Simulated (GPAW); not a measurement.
# Core-hole calculation of the S K edge in NaYS2 (R-3m), part 2 of 3

How does the S K edge of NaYS2 (R-3m) move when the bonds are compressed or stretched?

GPAW 26.7.0; X-ray absorption from dipole matrix elements to empty bands, plane-wave PAW LDA.

So far. Step 2 (Ground state of the crystal): The mesh shows a gap of 2.16 eV, so the hole is first treated in a charged cell, without the excited electron.

## (4) Spectrum with FCH, S atom 2

The holes are 6.9 Å apart. In GPAW the data set carries the hole's charge, so charge=0 means a charged cell and charge=-1 a neutral one. The excited electron is left out and a uniform background balances the charge. After the field has converged, empty bands are computed with the density fixed and the dipole matrix elements are summed.

The absorber has 3 Y at 2.74 Å and 3 Na at 2.91 Å (distorted octahedral, site symmetry 3m).

xas.py reads:

```python
import numpy as np
from ase import Atoms
from ase.parallel import parprint, paropen
from gpaw import GPAW, PW, FermiDirac, Mixer, MixerDif, setup_paths
from gpaw.test import gen
setup_paths.insert(0, '.')
gen('S', name='fch1s', xcname='LDA', corehole=(1, 0, 1), write_xml=True)
from gpaw.mpi import world
world.barrier()

atoms = Atoms('Y3S6Na3',
    cell=[[0, 6.85961402, 0],
     [5.9406, 3.42980701, 0],
     [-1.9802, -1.143269, -6.62233333]],
    scaled_positions=[[0, 0.5, 0.5],
     [0.33333333, 0.83333333, 0.5],
     [0.66666667, 0.16666667, 0.5],
     [0, 0.2426, 0.7278],
     [0.33333333, 0.57593333, 0.7278],
     [0.66666667, 0.90926667, 0.7278],
     [0, 0.7574, 0.2722],
     [0.33333333, 0.09073333, 0.2722],
     [0.66666667, 0.42406667, 0.2722],
     [0, 0, 0],
     [0.33333333, 0.33333333, 0],
     [0.66666667, 0.66666667, 0]],
    pbc=True)
atoms.calc = calc = GPAW(legacy_gpaw=True, mode=PW(500), xc='LDA', setups={3: 'fch1s'},
    kpts={'size': (2, 2, 2), 'gamma': True}, occupations=FermiDirac(0.02),
    charge=0, mixer=Mixer(0.1, 5, 50), maxiter=150,
    convergence={'density': 0.0001}, txt='scf.txt')
energy = atoms.get_potential_energy() + calc.get_reference_energy()
ef = calc.get_fermi_level()
out = dict(energy=energy, fermi=ef, forces=atoms.get_forces().tolist())
parprint(f'all-electron energy {energy:.4f} eV, Fermi level {ef:.4f} eV')
ev = np.array([[calc.get_eigenvalues(k, s) for k in range(len(calc.get_ibz_k_points()))] for s in range(calc.get_number_of_spins())])
out['homo'], out['lumo'], out['counts'] = ev[ev < ef].max(), ev[ev > ef].min(), sorted(set((ev < ef).sum((0, 2)).tolist()))
out['filled'] = (ev[:, 0] < ef).sum(1).tolist()

from ase.units import Ha
from gpaw.xas import dipole_matrix_elements
nb = int(calc.get_number_of_electrons() / 2) + 178
top, nb = nb, nb + 8 + nb // 12
nscf = calc.fixed_density(kpts={'size': (3, 3, 3), 'gamma': True}, nbands=nb,
    convergence={'bands': top, 'eigenstates': 1e-5}, maxiter=60, txt='nscf.txt')
cell = atoms.cell.array
ops = [cell.T @ U.T @ np.linalg.inv(cell.T) for U in nscf.wfs.kd.symmetry.op_scc]
filled = [45]  # bands filled in the ground state, by spin
E = np.arange(-6, 34, 0.1)
fwhm = np.interp(E, [4, 25], [0.9, 3.5])
Y, X, zero, highest = 0, 0, 1e9, 1e9
for spin in range(nscf.get_number_of_spins()):
    wfs = nscf.wfs
    A = dipole_matrix_elements(wfs.setups[3])
    eps = np.zeros((wfs.kd.nibzkpts, nb))
    d = np.zeros((3, A.shape[1], wfs.kd.nibzkpts, nb), complex)
    for kpt in wfs.kpt_u:
        if kpt.s == spin and 3 in kpt.P_ani:
            eps[kpt.k] = kpt.eps_n * Ha
            d[:, :, kpt.k] = (kpt.weight * wfs.nspins / 2) ** 0.5 * np.inner(A, kpt.P_ani[3])
    world.sum(eps)
    world.sum(d)
    T = np.einsum('amkn,bmkn->abkn', d, d.conj()).real
    T = sum(np.einsum('ai,ijkn,bj->abkn', R, T, R) for R in ops) / len(ops)
    empty = np.ones_like(eps, bool) & (np.arange(nb) >= filled[spin])
    zero, highest = min(zero, eps[empty].min()), min(highest, eps[:, top - 1].min())
    lines = [(eps, T, empty)] if spin == 0 else lines + [(eps, T, empty)]
for eps, T, empty in lines:
    f = np.einsum('aakn->akn', T).reshape(3, -1)
    x = eps.ravel() - zero
    w = np.interp(x, E, fwhm) / 2.35482
    g = np.exp(-0.5 * ((E[:, None] - x) / w) ** 2) / (w * (2 * np.pi) ** 0.5)
    Y = Y + (f * empty.ravel()) @ g.T
    X = X + (f * ~empty.ravel()) @ g.T
out.update(E=E.round(2).tolist(), xas=Y.tolist(), xes=X.tolist(), zero=zero, valid=highest - zero, nk=len(eps), nb=nb)
for i in range(0, len(E), 10):
    parprint(f'{E[i]:7.2f}', *(f'{v:10.3e}' for v in Y[:, i]))
import json
with paropen('out.json', 'w') as f:
    json.dump(out, f)
```

Started as:

```sh
$ OMP_NUM_THREADS=1 mpirun -n 2 gpaw python xas.py
```

Numbers of over 12 decimals in the logs are rounded to 6 here.

Log:

```text
Input parameters:
  convergence: {density: 0.0001}
  kpts: {gamma: True,
         size: (2, 2, 2)}
  maxiter: 150
  mixer: {backend: pulay,
          beta: 0.1,
          method: separate,
          nmaxold: 5,
          weight: 50}
  mode: {ecut: 500.0,
         name: pw}
  occupations: {fixmagmom: False,
                name: fermi-dirac,
                width: 0.02}
  setups: {3: fch1s}

Initialize ...

[... PAW data sets ...]

Reference energy: -351622.258697  # eV

Spin-paired calculation

[... convergence settings ...]
Symmetries present (total): 1
  [... symmetry matrices ...]

8 k-points: 2 x 2 x 2 Monkhorst-Pack grid + [1/4,1/4,1/4]
8 k-points in the irreducible part of the Brillouin zone
       k-points in crystal coordinates                weights
   0:     0.00000000    0.00000000    0.00000000          1/8
   1:     0.00000000    0.00000000    0.50000000          1/8
   2:     0.00000000    0.50000000    0.00000000          1/8
   3:     0.00000000    0.50000000    0.50000000          1/8
   4:     0.50000000    0.00000000    0.00000000          1/8
   5:     0.50000000    0.00000000    0.50000000          1/8
   6:     0.50000000    0.50000000    0.00000000          1/8
   7:     0.50000000    0.50000000    0.50000000          1/8

Wave functions: Plane wave expansion
  Cutoff energy: 500.000 eV
  Number of coefficients (min, max): 6826, 6891
  Pulay-stress correction: 0.000000 eV/Ang^3 (de/decut=0.000000)
  Using FFTW library
  Wavefunction extrapolation:
    Improved wavefunction reuse through dual PAW basis

Occupation numbers: Fermi-Dirac:
  width: 0.0200  # eV

Eigensolver
   Davidson(niter=2)

Densities:
  Coarse grid: 36*36*40 grid
  Fine grid: 72*72*80 grid
  Total Charge: 1.000000

Density mixing:
  Method: separate
  Backend: pulay
  Linear mixing parameter: 0.1
  old densities: 5
  Width of damping distribution: 1.1
  Damping of long wavelength oscillations: 50

[... Hamiltonian set-up ...]
Number of atoms: 12
Number of atomic orbitals: 84
Number of bands in calculation: 58
Number of valence electrons: 90
Bands to converge: occupied

... initialized

Initializing position-dependent things.

Density initialized from atomic densities
Creating initial wave functions:
  58 bands from LCAO basis set

                      Na

              Na
                S
       Na
         SY        SY
                      S

             YS

       S

Atomic positions and initial magnetic moments

Positions:
   0 Y      1.980200    1.143269   -3.311167    ( 0.0000,  0.0000,  0.0000)
   1 Y      3.960400    4.573076   -3.311167    ( 0.0000,  0.0000,  0.0000)
   2 Y      0.000000    4.573076   -3.311167    ( 0.0000,  0.0000,  0.0000)
   3 S      0.000000    0.000000   -4.819734    ( 0.0000,  0.0000,  0.0000)
   4 S      1.980200    3.429807   -4.819734    ( 0.0000,  0.0000,  0.0000)
   5 S      3.960400    6.859614   -4.819734    ( 0.0000,  0.0000,  0.0000)
   6 S      3.960400    2.286538   -1.802599    ( 0.0000,  0.0000,  0.0000)
   7 S     -0.000000    2.286538   -1.802599    ( 0.0000,  0.0000,  0.0000)
   8 S      1.980200    5.716345   -1.802599    ( 0.0000,  0.0000,  0.0000)
   9 Na     0.000000    0.000000    0.000000    ( 0.0000,  0.0000,  0.0000)
  10 Na     1.980200    3.429807    0.000000    ( 0.0000,  0.0000,  0.0000)
  11 Na     3.960400    6.859614    0.000000    ( 0.0000,  0.0000,  0.0000)

Unit cell:
           periodic     x           y           z      points  spacing
  1. axis:    yes    0.000000    6.859614    0.000000    36     0.1650
  2. axis:    yes    5.940600    3.429807    0.000000    36     0.1581
  3. axis:    yes   -1.980200   -1.143269   -6.622333    40     0.1656

  Lengths:   6.859614   6.859614   7.005966
  Angles:  109.048605  99.391818  60.000000

Effective grid spacing dv^(1/3) = 0.1733

iter:   1   -91.899736
iter:   2   -90.453527   -1.45  -1.12
iter:   3   -88.162263   -0.93  -1.19
iter:   4   -88.133692   -2.17  -1.48
iter:   5   -88.186312   -1.93  -1.54
iter:   6   -88.114409   -2.11  -1.96
iter:   7   -88.082364   -2.62  -2.21
iter:   8   -88.079705c  -4.11  -2.57
iter:   9   -88.079052c  -3.49  -2.79
iter:  10   -88.076975c  -4.01  -2.80
iter:  11   -88.076924c  -5.31  -3.38
iter:  12   -88.076891c  -5.94  -3.47
iter:  13   -88.076894c  -5.99  -3.64
iter:  14   -88.076884c  -6.62  -3.70
iter:  15   -88.076880c  -6.79  -3.78
iter:  16   -88.076881c  -6.43  -3.86
iter:  17   -88.076882c  -7.07  -4.08c
iter:  18   -88.076881c  -7.39  -4.25c
iter:  19   -88.076881c  -8.17c -4.56c

Converged after 19 iterations.

Dipole moment: (-0.578037, -0.333730, -0.439546) |e|*Ang

Energy contributions relative to reference atoms: (reference = -351622.258697)

Kinetic:        +35.173138
Potential:      -58.656348
External:        +0.000000
XC:             -63.844726
Entropy (-ST):   +0.000000
Local:           -0.748945
SIC:             +0.000000
--------------------------
Free energy:    -88.076881
Extrapolated:   -88.076881

Showing only first 2 kpts
 Kpt  Band  Eigenvalues  Occupancy
  0    43      3.37839    2.00000
  0    44      3.40389    2.00000
  0    45      6.80038    0.00000
  0    46      6.80620    0.00000

  1    43      3.28993    2.00000
  1    44      3.31134    2.00000
  1    45      6.84136    0.00000
[...]
Fermi level: 4.39826

Gap: 2.188 eV
Transition (v -> c):
  (s=0, k=0, n=44, [0.00, 0.00, 0.00]) -> (s=0, k=3, n=45, [0.00, 0.50, 0.50])
Direct/indirect transitions are different
Direct gap: 2.435 eV
Transition at: (s=0, k=3, n=44, [0.00, 0.50, 0.50])

Forces in eV/Ang:
  0 Y     0.85534    0.49383    0.68861
  1 Y    -0.85233    0.49431    0.70379
  2 Y     0.00192   -0.98530    0.70378
  3 S    -0.00196   -0.00113   -0.29622
  4 S     0.00130    0.00917    0.15419
  5 S     0.00859   -0.00346    0.15419
  6 S     0.01220    0.00705   -0.49953
  7 S     0.03562   -0.09050   -0.49731
  8 S    -0.06057    0.07610   -0.49731
  9 Na   -0.19854   -0.11462   -0.20048
 10 Na   -0.00057    0.23018   -0.20926
 11 Na    0.19906   -0.11559   -0.20926
Scalar-relativistic atomic LDA calculation for S (Sulfur, Z=16)
Core hole in 1s state (1s occupation: 1.0)
450 radial gridpoints.
|------------------------------------------------|
|------------------------------------------------|
[... the atom generator's iteration count ...]

Energy contributions:
-------------------------
Kinetic:     +307.027779
XC:           -20.036781
Potential:   -593.463960
-------------------------
Total:       -306.472962

state      eigenvalue         ekin         rmax
-----------------------------------------------
1s^1.0 :   -94.587655   125.271961        0.063
2s^2.0 :    -9.346963    20.537295        0.374
2p^6.0 :    -7.528664    20.376522        0.303
3s^2.0 :    -1.141348     3.532854        1.290
3p^4.0 :    -0.722112     2.839097        1.384
-----------------------------------------------
(units: Bohr and Hartree)

Generating PAW setup
Kinetic energy of the core from tauc = 289.375410
Cutoffs:
rc(s)=1.840
rc(p)=1.850
rc(d)=1.700
rc(vbar)=1.720
rc(comp)=1.430
rc(nct)=1.850

Kinetic energy of the core states: 288.605682
Charge: 1.0
Core electrons: 9.0
Valence electrons: 6.0
Pseudo-core charge: 0.024693
Shape function alpha=4.890
Pseudo-electron charge 6.344591
state    eigenvalue         norm
--------------------------------
3s(2) :    -1.141348     1.235204
*s    :    -0.141348
3p(4) :    -0.722112     0.962372
*p    :     0.277888
*d    :     0.000000
--------------------------------

Diagonalizing with gridspacing h=0.050

state   all-electron     PAW
-------------------------------
3s:      -1.141348    -1.142157
3p:      -0.722112    -0.722797
*d:                   -0.153507
*f:                   -0.016109
-------------------------------
all-electron energy -351710.3356 eV, Fermi level 4.3983 eV
[...]
31.00  1.989e-06  1.978e-06  1.930e-06
  32.00  1.920e-06  1.914e-06  2.119e-06
  33.00  1.951e-06  1.951e-06  2.357e-06
```

It took 7.7 min on 2 MPI ranks of Arm Neoverse V1, shared host; peak memory 0.68 GiB.

The S K spectrum, S atom 2, full core hole (charged cell) (energy from the lowest empty level; intensity scaled to a mean of 1 over the first 20 eV; polarised curves are means over the symmetry-equivalent atoms):

```
E (eV)  isotropic  ε ⊥ c  ε ∥ c
  -2.0       0.00   0.00   0.00
  -1.5       0.00   0.00   0.00
  -1.0       0.00   0.00   0.00
  -0.5       0.04   0.02   0.08
   0.0       0.20   0.12   0.36
   0.5       0.44   0.36   0.59
   1.0       0.69   0.66   0.74
   1.5       0.66   0.64   0.69
   2.0       0.84   0.90   0.73
   2.5       1.02   1.18   0.71
   3.0       1.30   1.55   0.78
   3.5       1.60   1.83   1.14
   4.0       1.34   1.22   1.60
   4.5       1.47   1.17   2.06
   5.0       1.70   1.44   2.20
   5.5       1.72   1.56   2.02
   6.0       1.77   1.84   1.61
   6.5       1.68   1.91   1.23
   7.0       1.42   1.59   1.06
   7.5       1.13   1.23   0.93
   8.0       0.98   1.08   0.78
   8.5       0.88   0.97   0.70
   9.0       0.77   0.80   0.70
   9.5       0.71   0.68   0.76
  10.0       0.71   0.65   0.82
  10.5       0.75   0.69   0.86
  11.0       0.83   0.80   0.91
  11.5       0.93   0.90   0.99
  12.0       0.96   0.91   1.06
  12.5       0.91   0.82   1.08
  13.0       0.85   0.74   1.08
  13.5       0.86   0.75   1.07
  14.0       0.92   0.85   1.06
  14.5       0.99   0.96   1.03
  15.0       1.03   1.05   0.99
  15.5       1.02   1.06   0.92
  16.0       0.95   1.01   0.83
  16.5       0.86   0.92   0.74
  17.0       0.77   0.81   0.68
  17.5       0.72   0.75   0.67
  18.0       0.72   0.73   0.70
  18.5       0.77   0.77   0.76
  19.0       0.83   0.83   0.83
  19.5       0.88   0.88   0.89
  20.0       0.91   0.91   0.92
  20.5       0.92   0.92   0.92
  21.0       0.90   0.90   0.89
  21.5       0.86   0.87   0.85
  22.0       0.83   0.84   0.82
  22.5       0.82   0.82   0.80
  23.0       0.82   0.82   0.81
  23.5       0.85   0.85   0.85
  24.0       0.90   0.89   0.92
  24.5       0.97   0.96   1.00
  25.0       1.05   1.03   1.08
  25.5       1.12   1.11   1.14
  26.0       1.18   1.18   1.17
  26.5       1.21   1.24   1.16
  27.0       1.22   1.26   1.12
  27.5       1.19   1.26   1.06
  28.0       1.14   1.22   0.99
  28.5       1.07   1.15   0.92
  29.0       0.99   1.06   0.85
  29.5       0.91   0.97   0.80
  30.0       0.84   0.88   0.76
  30.5       0.80   0.82   0.75
  31.0       0.77   0.78   0.76
  31.5       0.77   0.76   0.79
  32.0       0.78   0.75   0.83
```

Main maxima below 24 eV (height): 1.1 eV (0.70), 3.5 eV (1.60), 6.0 eV (1.77), 11.9 eV (0.96), 15.2 eV (1.03) and 20.3 eV (0.92). A K edge sees empty p states; the first features are S p mixed into the empty d states of the Y neighbours, and the broad ones above probably into the cations' higher empty bands.

The hole costs E(hole) − E(ground) = 2468.04 eV, and the lowest empty level of the hole cell on the spectrum's mesh lies at 5.82 eV, which puts the zero at 2473.85 eV. One term is added: -16.82 eV, since the hole is spin-paired here and a spin-polarised one costs that much less in the free atom (computed apart). The photon energy is then 2457.03 eV. The functional and the charged cell's background leave an error in such absolute values: in the free atom LDA prices this hole 9.1 eV below PBE (computed apart), and PBE is itself good to a few eV.

## (5) Supercell without a hole, the energy reference

The cell changes for the next run, so it gets a reference energy of its own.

The cell differs from the one that the last finished run ended in (a 6.860 → 6.647 Å, b 6.860 → 6.647 Å, c 7.006 → 6.789 Å).

scf.py reads:

```python
import numpy as np
from ase import Atoms
from ase.parallel import parprint, paropen
from gpaw import GPAW, PW, FermiDirac, Mixer, MixerDif, setup_paths
from gpaw.test import gen
setup_paths.insert(0, '.')
gen('S', name='nch1s', xcname='LDA', corehole=(1, 0, 0), write_xml=True)
from gpaw.mpi import world
world.barrier()

atoms = Atoms('Y3S6Na3',
    cell=[[0, 6.64732343, 0],
     [5.75675095, 3.32366171, 0],
     [-1.91891698, -1.10788724, -6.41738608]],
    scaled_positions=[[0, 0.5, 0.5],
     [0.33333333, 0.83333333, 0.5],
     [0.66666667, 0.16666667, 0.5],
     [0, 0.2426, 0.7278],
     [0.33333333, 0.57593333, 0.7278],
     [0.66666667, 0.90926667, 0.7278],
     [0, 0.7574, 0.2722],
     [0.33333333, 0.09073333, 0.2722],
     [0.66666667, 0.42406667, 0.2722],
     [0, 0, 0],
     [0.33333333, 0.33333333, 0],
     [0.66666667, 0.66666667, 0]],
    pbc=True)
atoms.calc = calc = GPAW(legacy_gpaw=True, mode=PW(500), xc='LDA', setups={3: 'nch1s'},
    kpts={'size': (2, 2, 2), 'gamma': True}, occupations=FermiDirac(0.02),
    charge=0, mixer=Mixer(0.1, 5, 50), maxiter=150,
    convergence={'density': 0.0001}, txt='scf.txt')
energy = atoms.get_potential_energy() + calc.get_reference_energy()
ef = calc.get_fermi_level()
out = dict(energy=energy, fermi=ef, forces=atoms.get_forces().tolist())
parprint(f'all-electron energy {energy:.4f} eV, Fermi level {ef:.4f} eV')
ev = np.array([[calc.get_eigenvalues(k, s) for k in range(len(calc.get_ibz_k_points()))] for s in range(calc.get_number_of_spins())])
out['homo'], out['lumo'], out['counts'] = ev[ev < ef].max(), ev[ev > ef].min(), sorted(set((ev < ef).sum((0, 2)).tolist()))
out['filled'] = (ev[:, 0] < ef).sum(1).tolist()
import json
with paropen('out.json', 'w') as f:
    json.dump(out, f)
```

Started as:

```sh
$ OMP_NUM_THREADS=1 mpirun -n 2 gpaw python scf.py
```

Log:

```text
Input parameters:
  convergence: {density: 0.0001}
  kpts: {gamma: True,
         size: (2, 2, 2)}
  maxiter: 150
  mixer: {backend: pulay,
          beta: 0.1,
          method: separate,
          nmaxold: 5,
          weight: 50}
  mode: {ecut: 500.0,
         name: pw}
  occupations: {fixmagmom: False,
                name: fermi-dirac,
                width: 0.02}
  setups: {3: nch1s}

Initialize ...

[...]
3s(2) :    -0.634959     1.191395
*s    :     0.365041
3p(4) :    -0.261139     0.997058
*p    :     0.738861
*d    :     0.000000
--------------------------------

Diagonalizing with gridspacing h=0.050

state   all-electron     PAW
-------------------------------
3s:      -0.634959    -0.635587
3p:      -0.261139    -0.261554
*d:                    0.043150
*f:                    0.074695
-------------------------------
all-electron energy -354178.3904 eV, Fermi level 4.8910 eV
[key lines of the parts left out:]
Converged after 14 iterations.
Dipole moment: (-0.000000, -0.000000, 0.000000) |e|*Ang
Free energy:    -71.101789
Fermi level: 4.89096
```

Elapsed: 44 s, on 2 MPI ranks; peak memory 0.32 GiB.

Reference energy: -354178.390 eV with the cores included.

## (6) Spectrum with FCH, S atom 2

Shorter bonds are expected to push antibonding states and scattering resonances up, and longer ones down; the cell is scaled to test that.

Changed against the first core-hole run: volume scale from 1 to 0.91.

Changes to xas.py since step 4:

```diff
@@ -11,5 +11,5 @@
 atoms = Atoms('Y3S6Na3',
-    cell=[[0, 6.85961402, 0],
-     [5.9406, 3.42980701, 0],
-     [-1.9802, -1.143269, -6.62233333]],
+    cell=[[0, 6.64732343, 0],
+     [5.75675095, 3.32366171, 0],
+     [-1.91891698, -1.10788724, -6.41738608]],
     scaled_positions=[[0, 0.5, 0.5],
@@ -41,3 +41,3 @@
 from gpaw.xas import dipole_matrix_elements
-nb = int(calc.get_number_of_electrons() / 2) + 178
+nb = int(calc.get_number_of_electrons() / 2) + 164
 top, nb = nb, nb + 8 + nb // 12
```

Started as:

```sh
$ OMP_NUM_THREADS=1 mpirun -n 2 gpaw python xas.py
```

Log:

```text
Input parameters:
  convergence: {density: 0.0001}
  kpts: {gamma: True,
         size: (2, 2, 2)}
  maxiter: 150
  mixer: {backend: pulay,
          beta: 0.1,
          method: separate,
          nmaxold: 5,
          weight: 50}
  mode: {ecut: 500.0,
         name: pw}
  occupations: {fixmagmom: False,
                name: fermi-dirac,
                width: 0.02}
  setups: {3: fch1s}

Initialize ...

[...]
*p    :     0.277888
*d    :     0.000000
--------------------------------

Diagonalizing with gridspacing h=0.050

state   all-electron     PAW
-------------------------------
3s:      -1.141348    -1.142157
3p:      -0.722112    -0.722797
*d:                   -0.153507
*f:                   -0.016109
-------------------------------
all-electron energy -351711.1749 eV, Fermi level 5.1138 eV
[...]
32.00  2.237e-06  2.223e-06  1.856e-06
  33.00  1.904e-06  1.890e-06  1.791e-06
[key lines of the parts left out:]
Converged after 18 iterations.
Dipole moment: (-0.536053, -0.309490, -0.414301) |e|*Ang
Free energy:    -88.916157
Fermi level: 5.11383
```

Elapsed: 6.7 min, on 2 MPI ranks; peak memory 0.61 GiB.

```
E (eV)  first run  this run
  -2.0       0.00      0.00
  -1.0       0.00      0.00
   0.0       0.20      0.18
   1.0       0.69      0.63
   2.0       0.84      0.60
   3.0       1.30      0.96
   4.0       1.34      1.53
   5.0       1.70      1.37
   6.0       1.77      1.64
   7.0       1.42      1.66
   8.0       0.98      1.33
   9.0       0.77      0.98
  10.0       0.71      0.78
  11.0       0.83      0.79
  12.0       0.96      0.98
  13.0       0.85      1.02
  14.0       0.92      0.86
  15.0       1.03      0.90
  16.0       0.95      0.99
  17.0       0.77      0.95
  18.0       0.72      0.79
  19.0       0.83      0.72
  20.0       0.91      0.78
  21.0       0.90      0.87
  22.0       0.83      0.88
  23.0       0.82      0.83
  24.0       0.90      0.78
  25.0       1.05      0.81
  26.0       1.18      0.94
  27.0       1.22      1.11
  28.0       1.14      1.25
  29.0       0.99      1.27
  30.0       0.84      1.17
  31.0       0.77      1.00
  32.0       0.78      0.83
```

Against the first run the r.m.s. difference is 16 %. A shift of +0.6 eV leaves 8 %. The highest intensity below 16 eV goes from 6.0 eV (1.77) to 5.7 eV (1.67).

The photon energy of the zero moves by -0.09 eV.

(Continued in part 3 of 3.)

[Banner, clock and machine lines of the logs are left out without a mark of their own.]

[Logs are printed without paths, hosts, clocks, repeated set-up lines and the standing remarks that a program may print on its own settings, such as how far it seeks lower states.]

[Hosts, paths, dates, database ids (printed as entryN), source tags and the programs' standing remarks are cut or masked in the printed files.]

[Lists of maxima count a maximum above −3 eV only where it reaches 4 % of the highest in the window and stands out from its surroundings by 2 % of it (1.5 % where it reaches 55 %); shoulders and weaker maxima are passed over, and of the rest the first, up to two pre-edge ones and the few strongest are named.]
